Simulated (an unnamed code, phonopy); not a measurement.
**LiH (Fm-3m): thermal expansion from first principles**

Wanted: α(T), C_P(T) and B(T) of LiH in the quasi-harmonic approximation.

What experiment has found for this phase:
- heat capacity C_P per formula unit 28.1 J/mol/K and bulk modulus 33.7 GPa near room temperature (given in “High-Throughput Prediction of Finite-Temperature Properties using the Quasi-Harmonic Approximation”, 2016, arXiv:1603.06924)

Calculated with the unnamed code; DFT PBE, scalar-relativistic, plane waves, PAW, in the first sound run; inputs show where later runs differ.

This is a report of a sequence of runs, with most program output left out.

The database entry behind the starting cell differs from later determinations by our own check (the deuteride, about 0.2 % short), so it need not match the best structure at ambient conditions.

### 1. Set-up

Symmetry: Fm-3m, No. 225, cubic system. Conventional cell: a = 4.074 Å, b = 4.074 Å, c = 4.074 Å, α = 90.00°, β = 90.00°, γ = 90.00°. Li has 6 H at 2.04 Å nearest. Nearest to H lie 6 Li at 2.04 Å. Farther neighbours are not listed.

As a file:

```cif
data_structure
_symmetry_space_group_name_H-M 'P 1'
_symmetry_Int_Tables_number 1
_cell_length_a 2.8804
_cell_length_b 2.8804
_cell_length_c 2.8804
_cell_angle_alpha 60.000
_cell_angle_beta 60.000
_cell_angle_gamma 60.000
_cell_volume 16.90
loop_
_atom_site_label
_atom_site_type_symbol
_atom_site_fract_x
_atom_site_fract_y
_atom_site_fract_z
_atom_site_occupancy
Li1 Li 0.00000 0.00000 0.00000 1
H2 H 0.50000 0.50000 0.50000 1
```

### 2. Probe on a coarse mesh

A cheap single point shows whether the cell is a metal or an insulator and how far it is from rest; that sets the k-mesh and the occupations of what follows.

The input, input.yaml:

```yaml
crystal:
  lattice:
    - [0.0, 2.03675, 2.03675]
    - [2.03675, 0.0, 2.03675]
    - [2.03675, 2.03675, 0.0]
  atoms:
    - { symbol: Li, position: [0.0, 0.0, 0.0] }
    - { symbol: H, position: [0.5, 0.5, 0.5] }
kpoints:
  mp_grid: { grid: [8, 8, 8] }
hamiltonian:
  xc: pbe
scf:
  occupations: { method: gaussian, width: 0.1 }
output:
  forces: true
  stress: true
  eigenvalues: true
```

Run with:

```bash
dft run input.yaml --threads 4 --pin off --max-ram 8192MiB --backend cpu --events-out ev --progress --plain --runs-dir out
```

Wall time 1.2 s (4 threads of Arm Neoverse V1, shared host); peak memory 0.2 GiB.

Numbers from this step:

| Quantity | Value |
| --- | --- |
| pressure | -1.651 GPa |
| gap on the k-mesh | 3.019 eV |
| volume per atom | 8.449 Å³ |

The start is under -1.7 GPa at this level and looks like an insulator or semiconductor on this mesh.

### 3. Relaxation

Phonons are second derivatives about a minimum, so cell and atoms are relaxed first, inside the symmetry of the start.

input.yaml, the sections that differ from step 2:

```yaml
kpoints:
  mp_grid: { grid: [10, 10, 10] }
scf:
  occupations: { method: gaussian, width: 0.02 }
relax:
  adjacent_minimum: "off"
  f_tol: 0.005
  max_steps: 80
  cell: { stress_tol: 0.05 }
# crystal, hamiltonian, output: as in step 2
```

Wall time 0.78 s (4 threads); peak memory 0.2 GiB.

Step by step:

```tsv
step	energy less that of the first step (eV)	largest force component (eV/Å)	pressure (GPa)	volume (Å³)
1	0.0000	0.0000	-1.65	16.90
2	-0.0045	0.0000	-0.42	16.28
3	-0.0049	0.0000	0.02	16.08
4*	-0.0043	0.0000	0.01	16.08
```

Relaxation steps marked * repeat the geometry before them on a plane-wave basis chosen anew for their cell, so energy and pressure can jump there.

Forces are held to the 48 operations that the run works with; a distortion that breaks them can't arise in this run.

```tsv
conventional cell, symmetrised	before	after	change
a (Å)	4.074	4.007	-1.6 %
b (Å)	4.074	4.007	-1.6 %
c (Å)	4.074	4.007	-1.6 %
volume (Å³/atom)	8.45	8.04	-4.8 %
```

Final coordinates:

```xyz
2
Lattice="0.0000 2.0034 2.0034 2.0034 0.0000 2.0034 2.0034 2.0034 0.0000" Properties=species:S:1:pos:R:3 pbc="T T T"
Li    0.0000    0.0000    0.0000
H     2.0034    2.0034    2.0034
```

This step gave:

| Quantity | Value |
| --- | --- |
| pressure | 0.006814 GPa |
| gap on the k-mesh | 2.984 eV |
| volume per atom | 8.041 Å³ |

The relaxation ends with a pressure of 0.01 GPa.

### 4. Relaxing to small residual forces and stress

The thresholds are tightened for a last relaxation ahead of the phonons, and where mesh or smearing change with them the cell follows.

The input, input.yaml:

```yaml
crystal:
  lattice:
    - [0.0, 2.0033987019, 2.0033987019]
    - [2.0033987019, 0.0, 2.0033987019]
    - [2.0033987019, 2.0033987019, 0.0]
  atoms:
    - { symbol: Li, position: [0.0, 0.0, 0.0] }
    - { symbol: H, position: [0.5, 0.5, 0.5] }
kpoints:
  mp_grid: { grid: [12, 12, 12] }
hamiltonian:
  xc: pbe
scf:
  occupations: { method: fixed }
output:
  forces: true
  stress: true
  eigenvalues: true
relax:
  adjacent_minimum: "off"
  f_tol: 0.001
  max_steps: 60
  cell: { stress_tol: 0.01 }
```

Elapsed: 0.53 s, on 4 threads; peak memory 0.2 GiB.

Little changed from the start: no atom moved by 0.005 Å and no cell edge by 0.1 %.

Numbers from this step:

| Item | Value |
| --- | --- |
| pressure | 0.006006 GPa |

The residual pressure is 0.0060 GPa, small enough for phonons.

### 5. A new level, relaxed again

The functional, the potentials or the cutoff change, so the crystal is relaxed again at the new setting.

This step: DFT PBE+D3(BJ), scalar-relativistic, plane waves, PAW (unnamed code).

input.yaml, as its differences from that of step 4:

```diff
@@ -12,2 +12,3 @@
   xc: pbe
+  dispersion: d3bj
 scf:
```

Run time: 1.6 s. Hardware: 4 threads; peak memory 0.23 GiB.

The steps of the relaxation:

```tsv
step	energy less that of the first step (eV)	largest force component (eV/Å)	pressure (GPa)	volume (Å³)
1	0.0000	0.0000	-3.41	16.08
2	-0.0161	0.0000	-1.16	15.04
3	-0.0181	0.0000	0.15	14.55
4	-0.0181	0.0000	0.00	14.60
5*	-0.0171	0.0000	-0.05	14.60
6	-0.0171	0.0000	0.00	14.58
7*	-0.0171	0.0000	0.00	14.58
```

Relaxation steps marked * repeat the geometry before them on a plane-wave basis chosen anew for their cell, so energy and pressure can jump there.

The run keeps the 48 symmetry operations that it works with, so distortions that break them were not tested.

```tsv
conventional cell, symmetrised	before	after	change
a (Å)	4.007	3.878	-3.2 %
b (Å)	4.007	3.878	-3.2 %
c (Å)	4.007	3.878	-3.2 %
volume (Å³/atom)	8.04	7.29	-9.3 %
```

The relaxed structure:

```
Li H
1.0
     0.00000    1.93911    1.93911
     1.93911    0.00000    1.93911
     1.93911    1.93911    0.00000
Li H
1 1
Cartesian
  0.0000 0.0000 0.0000
  1.9391 1.9391 1.9391
```

Numbers from this step:

```
pressure          : -5.89e-4 GPa
gap on the k-mesh : 2.902 eV
volume per atom   : 7.291 Å³
```

The residual pressure is -5.9e-4 GPa, small enough for phonons.

### 6. Phonons on strained cells

The study relaxes the crystal at several strains, solves the phonons on some of them and minimises the free energy at each temperature (static energy, vibrations, the electrons in a metal, and PV under a set pressure); the q-mesh sets how far the force constants reach.

input.yaml, the sections that differ from step 5:

```yaml
crystal:
  lattice:
    - [0.0, 1.9391112358, 1.9391112358]
    - [1.9391112358, 0.0, 1.9391112358]
    - [1.9391112358, 1.9391112358, 0.0]
  atoms:
    - { symbol: Li, position: [0.0, 0.0, 0.0] }
    - { symbol: H, position: [0.5, 0.5, 0.5] }
output:
  eigenvalues: true
phonons:
  method: dfpt
  qmesh: [4, 4, 4]
  temperatures: { t_max: 500.0, t_step: 25 }
  thermal_expansion: {}
# kpoints, hamiltonian, scf: as in step 5
# relax: removed
```

Run time: 3.5 min. Hardware: 4 threads; peak memory 0.62 GiB; 13 min of CPU time.

Numbers from this step:

```yaml
pressure: -0.02288 GPa
volume_expansion_coefficient_at_298_k: 94.29 1e-6/K
c_p_at_298_k: 13.78 J/mol-atom/K
entropy_at_298_k: 9.260 J/mol-atom/K
isothermal_bulk_modulus_at_298_k: 33.90 GPa
grueneisen_parameter_at_298_k: 1.134
volume_at_298_k: 7.864 Å³/atom
principal_linear_expansion_coefficients_at_298_k: 31.43, 31.43, 31.43 1e-6/K
```

Strained cells of the study; zero-point energy where phonons were solved; the pressures are stresses at a fixed cutoff and can carry an offset from the finite basis. Expansion cells, by row:

```tsv
cell	|a| (Å)	|b| (Å)	|c| (Å)	V (Å³/atom)	E - E_lowest (meV/atom)	pressure, compression positive (GPa)	gap (eV)	zero-point energy (meV/atom)
1	2.742	2.742	2.742	7.291	0.001	-0.051	2.902	-
2	2.764	2.764	2.764	7.468	0.553	-0.99	2.924	-
3	2.721	2.721	2.721	7.119	0.514	0.966	2.879	-
4	2.742	2.742	2.742	7.288	0	-0.034	2.902	122.9
5	2.756	2.756	2.756	7.398	0.211	-0.631	2.916	121.1
6	2.767	2.767	2.767	7.488	0.681	-1.093	2.926	119.7
7	2.792	2.792	2.792	7.694	2.682	-2.058	2.95	116.6
8	2.817	2.817	2.817	7.905	5.953	-2.937	2.971	113.5
9	2.843	2.843	2.843	8.122	10.45	-3.733	2.992	110.4
10	2.868	2.868	2.868	8.345	16.12	-4.453	3.011	107.4
11	2.715	2.715	2.715	7.073	0.841	1.254	2.873	-
12	2.728	2.728	2.728	7.18	0.209	0.594	2.888	-
13	2.891	2.891	2.891	8.546	22.07	-5.03	3.026	-
```

Quasi-harmonic; a, b, c are the run's own cell vectors. Expansion, by row:

```tsv
T (K)	a (Å)	b (Å)	c (Å)	alpha (deg)	beta (deg)	gamma (deg)	cell volume (Å³/cell)	alpha_a (1e-6/K)	alpha_b (1e-6/K)	alpha_c (1e-6/K)	alpha_V (1e-6/K)	C_P (J/mol-atom/K)	C_V (J/mol-atom/K)	S (J/mol-atom/K)	B_T (GPa)	B_S (GPa)	Grueneisen	extrapolation	fit error (1e-6/K)
0	2.801	2.801	2.801	60	60	60	15.54	0	0	0	0	0	0	0	36.16	36.16	-	0	0
25	2.801	2.801	2.801	60	60	60	15.54	0.04	0.04	0.04	0.11	0.02	0.02	0.005	36.16	36.16	0.995	0	0
50	2.801	2.801	2.801	60	60	60	15.54	0.62	0.62	0.62	1.87	0.285	0.285	0.072	36.15	36.15	1.111	0	0
75	2.801	2.801	2.801	60	60	60	15.54	2.83	2.83	2.83	8.5	1.252	1.251	0.345	36.12	36.14	1.148	0	0
100	2.801	2.801	2.801	60	60	60	15.55	6.28	6.28	6.28	18.84	2.76	2.754	0.904	36.03	36.11	1.154	0	0.01
125	2.802	2.802	2.802	60	60	60	15.55	10.03	10.03	10.03	30.08	4.4	4.381	1.697	35.89	36.05	1.154	0	0.01
150	2.803	2.803	2.803	60	60	60	15.57	13.64	13.64	13.64	40.91	5.982	5.94	2.64	35.7	35.96	1.153	0	0.01
175	2.804	2.804	2.804	60	60	60	15.59	17.03	17.03	17.03	51.1	7.473	7.397	3.675	35.48	35.84	1.15	0	0.01
200	2.805	2.805	2.805	60	60	60	15.61	20.25	20.25	20.25	60.74	8.884	8.762	4.766	35.22	35.71	1.147	0	0.02
225	2.807	2.807	2.807	60	60	60	15.63	23.3	23.3	23.3	69.9	10.23	10.05	5.891	34.92	35.55	1.144	0	0.02
250	2.808	2.808	2.808	60	60	60	15.66	26.21	26.21	26.21	78.63	11.51	11.25	7.035	34.6	35.37	1.14	0	0.02
275	2.81	2.81	2.81	60	60	60	15.7	28.98	28.98	28.98	86.94	12.72	12.38	8.189	34.25	35.18	1.136	0	0.02
298.1	2.812	2.812	2.812	60	60	60	15.73	31.43	31.43	31.43	94.29	13.78	13.36	9.26	33.9	34.98	1.134	0	0.03
300	2.812	2.812	2.812	60	60	60	15.73	31.62	31.62	31.62	94.86	13.86	13.43	9.345	33.88	34.97	1.133	0	0.03
325	2.815	2.815	2.815	60	60	60	15.77	34.13	34.13	34.13	102.4	14.94	14.4	10.5	33.48	34.74	1.131	0	0.03
350	2.817	2.817	2.817	60	60	60	15.81	36.52	36.52	36.52	109.6	15.94	15.28	11.64	33.07	34.5	1.129	0	0.03
375	2.82	2.82	2.82	60	60	60	15.86	38.8	38.8	38.8	116.4	16.88	16.09	12.77	32.64	34.24	1.128	0	0.03
400	2.823	2.823	2.823	60	60	60	15.9	40.99	40.99	40.99	123	17.76	16.82	13.89	32.19	33.98	1.127	0	0.03
425	2.826	2.826	2.826	60	60	60	15.95	43.1	43.1	43.1	129.3	18.57	17.49	14.99	31.73	33.69	1.127	0	0.04
450	2.829	2.829	2.829	60	60	60	16.01	45.13	45.13	45.13	135.4	19.34	18.09	16.08	31.26	33.4	1.127	0	0.04
475	2.832	2.832	2.832	60	60	60	16.06	47.12	47.12	47.12	141.3	20.05	18.64	17.14	30.77	33.1	1.128	0	0.04
500	2.836	2.836	2.836	60	60	60	16.12	49.06	49.06	49.06	147.2	20.73	19.14	18.19	30.26	32.78	1.13	0	0.05
```

The expansion coefficient by temperature; values in 1e-6/K:

```tsv
temperature (K)	volume	principal 1
0	0	0
25	0.11	0.04
50	1.87	0.62
75	8.5	2.83
100	18.8	6.28
125	30.1	10.0
150	40.9	13.6
175	51.1	17.0
200	60.7	20.2
225	69.9	23.3
250	78.6	26.2
275	86.9	29.0
298	94.3	31.4
300	94.9	31.6
325	102	34.1
350	110	36.5
375	116	38.8
400	123	41.0
425	129	43.1
450	135	45.1
475	141	47.1
500	147	49.1
```

At 298 K the volume expansion is 94.3 × 10⁻⁶/K and B_T is 33.9 GPa. The program raised the cutoff to 487.2 eV by itself: with no cutoff typed, the study takes about 1.16 times the default for its relaxations and scales it with the volume for the phonons.

### 7. Quasi-harmonic fit by phonopy

This step: DFT PBE+D3(BJ), scalar-relativistic, plane waves, PAW (phonopy 4.10.0).

Numbers from this step:

- volume expansion coefficient at 300 K: 94.84 1e-6/K
- isothermal bulk modulus at 300 K: 33.87 GPa
- C_P at 300 K: 13.86 J/mol-atom/K
- Grüneisen parameter at 300 K: 1.133

Table of energy (each curve on its own zero) by volume; values in meV/atom:

```tsv
volume (Å³/atom)	static	F at 0 K	F at 300 K	F at 500 K
7.288	0	6.92	8.13	10.3
7.398	0.21	5.38	6.32	8
7.488	0.68	4.45	5.16	6.42
7.694	2.68	3.32	3.51	3.8
7.905	5.95	3.5	3.12	2.4
8.122	10.4	4.94	3.94	2.15
8.345	16.1	7.57	5.91	3
```

Phonopy-qha, vinet fit of F(V) at each temperature. Qha vinet, by row:

```tsv
T (K)	fitted volume (Å³/atom)	alpha_V (1e-6/K)	B_T (GPa)	C_P (J/mol-atom/K)	Grueneisen
75	7.77	9.12	36.14	1.25	1.232
100	7.772	18.97	36.05	2.731	1.162
125	7.777	29.99	35.91	4.369	1.151
150	7.784	40.79	35.72	5.959	1.15
175	7.793	51	35.49	7.457	1.148
200	7.804	60.65	35.23	8.873	1.146
225	7.817	69.83	34.93	10.22	1.143
250	7.831	78.57	34.6	11.5	1.139
275	7.847	86.91	34.25	12.71	1.136
300	7.865	94.84	33.87	13.86	1.133
325	7.885	102.4	33.47	14.93	1.131
350	7.906	109.6	33.06	15.94	1.129
375	7.928	116.5	32.62	16.88	1.128
400	7.952	123	32.18	17.75	1.127
425	7.977	129.4	31.71	18.57	1.127
450	8.003	135.5	31.24	19.34	1.128
475	8.031	141.5	30.75	20.05	1.129
```

The volume expansion coefficient by temperature; values in 1e-6/K:

```tsv
temperature (K)	phonopy-qha, Vinet	unnamed code's own study
75	9.12	8.5
100	19.0	18.8
125	30.0	30.1
150	40.8	40.9
175	51	51.1
200	60.6	60.7
225	69.8	69.9
250	78.6	78.6
275	86.9	86.9
300	94.8	94.9
325	102	102
350	110	110
375	116	116
400	123	123
425	129	129
450	136	135
475	141	141
```

The fit gives a volume expansion of 94.8 × 10⁻⁶/K at 300 K, against 94.3 at 298 K from the study itself, whose static fit uses more cells.

### 8. Summary of results

| Property | Result |
| --- | --- |
| settings of these figures | PBE+D3(BJ), 487.2 eV, k 12×12×12, q 4×4×4 |
| volume expansion coefficient at 298 K | 94.29 1e-6/K |
| C_P at 298 K | 13.78 J/mol-atom/K |
| entropy at 298 K | 9.260 J/mol-atom/K |
| isothermal bulk modulus at 298 K | 33.90 GPa |
| Grüneisen parameter at 298 K | 1.134 |
| volume at 298 K | 7.864 Å³/atom |
| principal linear expansion coefficients at 298 K | 31.43, 31.43, 31.43 1e-6/K |

In words: Near room temperature LiH expands by 94.3 × 10⁻⁶/K in volume by PBE+D3(BJ), with C_P = 13.8 J/(mol K) per mole of atoms and B_T = 33.9 GPa. C_P at room temperature is 55 % of the classical 3R an atom, so the stiffest modes are still partly frozen out. A measured bulk modulus near room temperature is 33.7 GPa (arXiv:1603.06924); the calculated 33.9 GPa differs by +1 %. The table does not say whether its value is isothermal or adiabatic. A measured heat capacity per formula unit near room temperature is 28.1 J/mol/K (arXiv:1603.06924); the calculated 27.6 J/mol/K differs by -2 %. The dispersion term is taken with its C6 weights frozen at the crystal at rest, in the force constants and, in the expansion study, in the energies too. The cell of these runs is 14 % smaller in volume than the database cell; frequencies and all that rests on them shift with it.

[Logs are printed without paths, hosts, clocks, repeated set-up lines and the standing remarks that a program may print on its own settings, such as how far it seeks lower states.]

[Hosts, paths, dates, database ids (printed as entryN), source tags and the programs' standing remarks are cut or masked in the printed files.]

[A step with changed settings may run another functional than the one named; its input shows which.]

[Pressures of single members of a volume series are the stress at the run's cutoff; with an incomplete basis they can lie off −dE/dV of the same runs, and they are not shown converged.]
